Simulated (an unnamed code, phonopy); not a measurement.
# TePb: static energy against volume, fitted and tested on a withheld row

System: TePb, 1 Te and 1 Pb in the cell, space group Fm-3m. From the study “Grüneisen parameters and expansion of TePb (Fm-3m)”.

Method: DFT LDA, scalar-relativistic, plane waves, PAW (unnamed code). Settings shared by all rows: cutoff 420 eV. The log warns that the k-mesh is coarse for the response calculation and asks for a check on a denser one.

Computed values, one withheld:

| volume (Å³/atom) | static energy (meV/atom) |
| --- | --- |
| 31.485 | 4.70 |
| 31.972 | 1.14 |
| 32.459 | 0.00 |
| 32.945 | 1.08 |
| 33.432 | ? |
| 34.081 | 11.27 |

Q: What static energy should the row at volume = 33.432 Å³/atom hold? Fit a suitable law to the other rows.

**Law.** Energy against volume follows the Birch–Murnaghan form, which is a polynomial in the Eulerian strain: second order (which fixes B′ at 4), a parabola in t = (V/32.945)^(−2/3) − 1. In symbols, E = c0 + c1 t + c2 t², with static energy in meV/atom.

**Fit.** Least squares on 5 rows gives c0 = 1.0656, c1 = -214.484 and c2 = 10842.9.

| volume (Å³/atom) | t | computed | fit | computed − fit |
| --- | --- | --- | --- | --- |
| 31.485 | 0.03068 | 4.70 | 4.691 | 0.009 |
| 31.972 | 0.020187 | 1.14 | 1.154 | -0.014 |
| 32.459 | 0.0099571 | 0.00 | 0.005 | -0.005 |
| 32.945 | 0 | 1.08 | 1.066 | 0.014 |
| 34.081 | -0.022347 | 11.27 | 11.273 | -0.003 |

The slope vanishes at t = 0.009891, so the minimum lies at V = 32.945 × (1 + t)^(−3/2) = 32.46 Å³/atom. There B = V d²E/dV² = (4/9)(1 + t)² (d²E/dt²) / V = 48.5 GPa.

**Prediction.** At volume = 33.432 Å³/atom, t = -0.009735, so the law predicts 4.181 meV/atom. The computed value is 4.20 meV/atom, 0.019 above the prediction. The row lies between fitted rows, so this is an interpolation. The miss is 1.8 times the rms residual of the fit, 0.010.

Wall times in the study that this comes from, which may hold more runs than are used here (unnamed code, LDA, TePb, 2 atoms, cutoff 420 eV), all on 4 threads of Arm Neoverse V1, shared host:

| run | k-mesh | q-mesh | runs | wall time |
| --- | --- | --- | --- | --- |
| SCF | 6×6×6 | – | 1 | 1.1 s |
| cell relaxation | 8×8×8 | – | 1 | 3 s |
| cell relaxation | 10×10×10 | – | 1 | 3.2 s |
| cell relaxation | 12×12×12 | – | 1 | 5.5 s |
| DFPT phonons | 12×12×12 | 4×4×4 | 6 | 8.3 to 9.3 min each |
| SCF | 12×12×12 | – | 5 | 1.4 to 1.6 s each |

[Hosts, paths, dates, database ids (printed as entryN), source tags and the programs' standing remarks are cut or masked in the printed files.]

[A step with changed settings may run another functional than the one named; its input shows which.]
